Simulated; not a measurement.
# Mg2Ge (Fm-3m): the gap up the ladder of methods, part 2 of 2

Wanted: a ladder of band gaps for Mg2Ge (Fm-3m), from density functionals to G0W0.

Density functionals, hybrids and G0W0, plane waves, PAW. Known limits of the many-body steps: finite bands, screening cutoff and k mesh; no spin-orbit coupling in G0W0; large ε∞ on the G0W0 mesh.

So far. Step 10 (G0W0@HSE06, 4×4×4 mesh, 193 empty bands, screening to …): Over 6 of 8 irreducible mesh points the G0W0 gap is 0.636 eV, from k = Γ to k = (0.000, -0.500, -0.500). The HSE06 gap of this run on the mesh is 0.521 eV. The two states that bound the G0W0 gap lie that far apart at the start, so the correction of the gap is 0.636 − 0.521 = +0.115 eV.

The database entry behind the starting cell differs from later determinations by our own check (0.1 to 0.3 % short, probably kX units), so it need not match the best structure at ambient conditions.

In doubt: masses and optical values from hybrid runs of this build are listed as unsure (steps 10, 11), which bears on the screening that GW takes from such a start.

**12. Gap and time by level**

Each gap is the least one over the points named; times are wall times on shared hosts, not benchmarks. A G0W0 time includes the run's own self-consistent start. Runs with listed points see these and the mesh alone, so an edge that moves elsewhere is missed. Rows marked * are further runs, not shown as steps, whose inputs differ from the G0W0 step on the same start in the columns given; solver thresholds can differ too. Symmetry makes (0.500, 0.000, 0.500) and (0.000, -0.500, -0.500) one point.

```csv
level,mesh,"files, cutoff","bands summed, screening",points,gap (eV),valence top,conduction bottom,least direct gap (eV),time
LDA,6×6×6,"soft_1 PAW, 420 eV",-,mesh and listed points,0.128,Γ,"(0.500, 0.000, 0.500)",0.908,1.4 s
PBEsol,6×6×6,"soft_1 PAW, 420 eV",-,mesh and listed points,0.077,Γ,"(0.500, 0.000, 0.500)",0.994,1.4 s
PBE,6×6×6,"soft_1 PAW, 420 eV",-,mesh and path,0.139,Γ,"(0.500, 0.000, 0.500)",1.057,1.3 s
PBE+SOC,6×6×6,"soft_1 PAW, 420 eV",-,mesh and listed points,0.076,Γ,"(0.500, 0.000, 0.500)",0.994,2.3 s
HSE06,4×4×4,"soft_1 PAW, 420 eV",-,mesh and listed points,0.521,Γ,"(0.500, 0.000, 0.500)",1.756,3.7 s
PBE0,4×4×4,"soft_1 PAW, 420 eV",-,mesh and listed points,1.148,Γ,"(0.500, 0.000, 0.500)",2.385,3.5 s
DDH-PBE0,4×4×4,"soft_1 PAW, 420 eV",-,mesh and listed points,0.353,Γ,"(0.500, 0.000, 0.500)",1.365,7.2 s
G0W0@PBE*,4×4×4,"soft_1 PAW, 420 eV","85, 60 eV",6 of 8 irreducible mesh points,0.289,Γ,"(0.000, -0.500, -0.500)",1.663,2.4 s
G0W0@PBE*,4×4×4,"soft_1 PAW, 420 eV","210, 120 eV",6 of 8 irreducible mesh points,0.456,Γ,"(0.000, -0.500, -0.500)",1.665,2.6 s
G0W0@PBE,4×4×4,"soft_1 PAW, 420 eV","433, 200 eV",6 of 8 irreducible mesh points,0.519,Γ,"(0.000, -0.500, -0.500)",1.604,3.9 s
G0W0@HSE06,4×4×4,"soft_1 PAW, 420 eV","210, 120 eV",6 of 8 irreducible mesh points,0.636,Γ,"(0.000, -0.500, -0.500)",1.965,6.9 s
G0W0@PBE0,4×4×4,"soft_1 PAW, 420 eV","210, 120 eV",6 of 8 irreducible mesh points,0.783,Γ,"(0.000, -0.500, -0.500)",2.131,7.4 s
```

**13. What came out**

| Quantity | Value |
| --- | --- |
| LDA, over mesh and listed points | 0.128 eV |
| PBEsol, over mesh and listed points | 0.077 eV |
| PBE, over mesh and path | 0.139 eV |
| PBE+SOC, over mesh and listed points | 0.076 eV |
| HSE06, over mesh and listed points | 0.521 eV |
| PBE0, over mesh and listed points | 1.148 eV |
| DDH-PBE0, over mesh and listed points | 0.353 eV |
| G0W0@PBE (433 bands, 4×4×4), over 6 of 8 irreducible mesh points | 0.519 eV |
| G0W0@HSE06, over 6 of 8 irreducible mesh points | 0.636 eV |
| G0W0@PBE0, over 6 of 8 irreducible mesh points | 0.783 eV |
| known limits | finite bands, screening cutoff and k mesh; no spin-orbit coupling in G0W0; large ε∞ on the G0W0 mesh |

The rows run from 0.076 eV (PBE+SOC) to 1.148 eV (PBE0). They differ in mesh, bands and screening cutoff of G0W0 and the points over which the gap was sought as well as in level, so only pairs that share these are like for like. PBE+SOC against PBE: 0.076 − 0.139 = −0.063 eV, with the same mesh, set of files (read in its fully relativistic form for the spin-orbit run) and cutoff, and both edges at the same k points. The spin-orbit run sees mesh and listed points alone, so its gap is an upper bound: the coupling can move an edge off these points, and the change over the zone, its sign included where it is small, is not known. The order of the bands was not checked, so with a gap cut this far they may have crossed. PBE0 against HSE06: 1.148 − 0.521 = +0.627 eV, with the same mesh, files and cutoff, and both edges at the same k points. DDH-PBE0 against PBE0: 0.353 − 1.148 = −0.795 eV, with the same mesh, files and cutoff, and both edges at the same k points. G0W0@HSE06 against G0W0@PBE with 210 bands: 0.636 − 0.456 = +0.180 eV, with the same mesh, files and cutoffs, and both edges at the same k points. G0W0@PBE0 against G0W0@HSE06 with 210 bands: 0.783 − 0.636 = +0.147 eV, with the same mesh, files and cutoffs, and both edges at the same k points. The dielectric-dependent hybrid took 0.061 of exact exchange, against 0.25 in PBE0. G0W0@PBE (433 bands, 4×4×4) moves the gap of its own start on the mesh by 0.519 − 0.106 = +0.413 eV, between the same two levels. Both edges that PBE shows over mesh and path lie at k points where levels were corrected. Levels at other points were not corrected, so a lower G0W0 gap elsewhere in the zone is not ruled out. G0W0@HSE06 moves the gap of its own start on the mesh by 0.636 − 0.521 = +0.115 eV, between the same two levels. Both edges that HSE06 shows over mesh and listed points lie at k points where levels were corrected. Levels at other points were not corrected, so a lower G0W0 gap elsewhere in the zone is not ruled out. G0W0@PBE0 moves the gap of its own start on the mesh by 0.783 − 1.148 = −0.365 eV, between the same two levels. Both edges that PBE0 shows over mesh and listed points lie at k points where levels were corrected. Levels at other points were not corrected, so a lower G0W0 gap elsewhere in the zone is not ruled out. What spin-orbit coupling does to the G0W0 levels was not computed, so no sum with the G0W0 gap is formed. For G0W0@PBE: from 85 bands and 60 eV to 433 bands and 200 eV the gap moves by 0.519 − 0.289 = +0.230 eV (rung by rung 0.289, 0.456, 0.519 eV); bands and screening cutoff rise together, so their parts are not told apart. A line in one over the bands through the two highest rungs gives 0.519 + (0.519 − 0.456) × 210 / (433 − 210) = 0.578 eV, and through the pair below 0.456 + (0.456 − 0.289) × 85 / (210 − 85) = 0.570 eV. The two agree within 0.03 eV and the same two states bound the gap in each rung, so 0.578 eV is taken as an estimate of the limit on this mesh. The other G0W0 rows are shown at one basis each (210 bands), so their distance from the limit is not known here. For G0W0@PBE0: the program's warnings for this run: coarse exchange mesh. The G0W0 runs are scalar-relativistic. The largest eigenvalue of the RPA ε∞ is large: 38 in G0W0@PBE (4×4×4, 433 bands), 38 in G0W0@PBE (4×4×4, 85 bands) and 38 in G0W0@PBE (4×4×4, 210 bands). A perturbation-theory run of this series on PBE, not shown as a step (6×6×6 (response on 512 points) mesh, soft_1 PAW), gives 16.4, so a mesh with so large a value overstates the long-range screening, which bears on the G0W0 gap by an amount not known here. No pair of G0W0 runs that differ in the mesh alone is shown (4×4×4 is a supercell whose nearest images lie 18 Å apart), so the error from the mesh is not known here. G0W0@PBE runs of this series with other atomic data on the same mesh, not shown as steps, give 0.459 eV (hard PAW, 820 eV, 210 bands, screening to 120 eV; the table's row with the same empty bands and screening cutoff has 0.456 eV); where bands and cutoffs differ too, the part of the files is not isolated.

Measured cost of this study's runs, whether or not they are used above (Mg2Ge, 3 atoms), all on 1 × NVIDIA GB200 (shared by up to 2 runs) with 24 threads of Arm Neoverse V2, shared host:

| run | level | k-mesh | cutoff | empty bands | screening cutoff | frequencies | wall time |
| --- | --- | --- | --- | --- | --- | --- | --- |
| SCF and bands | PBE | 6×6×6 | 420 eV | – | – | – | 1.3 s |
| G0W0 | PBE | 4×4×4 | 420 eV | 416 | 200 eV | contour deformation | 3.9 s |
| SCF and bands | HSE06 | 4×4×4 | 420 eV | – | – | – | 3.7 s |
| SCF and bands | PBE, spin-orbit | 6×6×6 | 420 eV | – | – | – | 2.3 s |
| G0W0 | PBE | 4×4×4 | 420 eV | 68 | 60 eV | contour deformation | 2.4 s |
| G0W0 | PBE | 4×4×4 | 420 eV | 193 | 120 eV | contour deformation | 2.6 s |
| G0W0 | HSE06 | 4×4×4 | 420 eV | 193 | 120 eV | contour deformation | 6.9 s |
| dielectric response | PBE | 6×6×6 | 420 eV | – | – | – | 9.3 s |
| G0W0 | PBE | 4×4×4 | 820 eV | 193 | 120 eV | contour deformation | 3.1 s |
| SCF and bands | PBE0 | 4×4×4 | 420 eV | – | – | – | 3.5 s |
| SCF and bands | LDA | 6×6×6 | 420 eV | – | – | – | 1.4 s |
| SCF and bands | PBEsol | 6×6×6 | 420 eV | – | – | – | 1.4 s |
| G0W0 | PBE0 | 4×4×4 | 420 eV | 193 | 120 eV | contour deformation | 7.4 s |
| SCF and bands | dielectric-dependent PBE0 | 4×4×4 | 420 eV | – | – | – | 7.2 s |

[Paths, hosts, dates, memory and timing lines, banners, echoed tables and standing remarks are left out of the program output.]

[Logs are printed without paths, hosts, clocks, repeated set-up lines and the standing remarks that a program may print on its own settings, such as how far it seeks lower states.]

[Runs of the session that timed out or met a known fault of the program may be left out.]

[Cells called generated may have been cut or substituted from an entry of the Crystallography Open Database or the Materials Project.]

[Hosts, paths, dates, database ids (printed as entryN), source tags and the programs' standing remarks are cut or masked in the printed files.]

[Where an RPA ε∞ is given, it is that of the G0W0 mesh and is not shown converged in it. Names of k-points follow the symmetry that the program found, which can be lower than the space group named. Band edges on a path are those of the sampled points; other points can move an edge, and change direct to indirect where valleys lie close.]

[Hybrid gaps are those of their k-mesh and are not shown converged in it.]
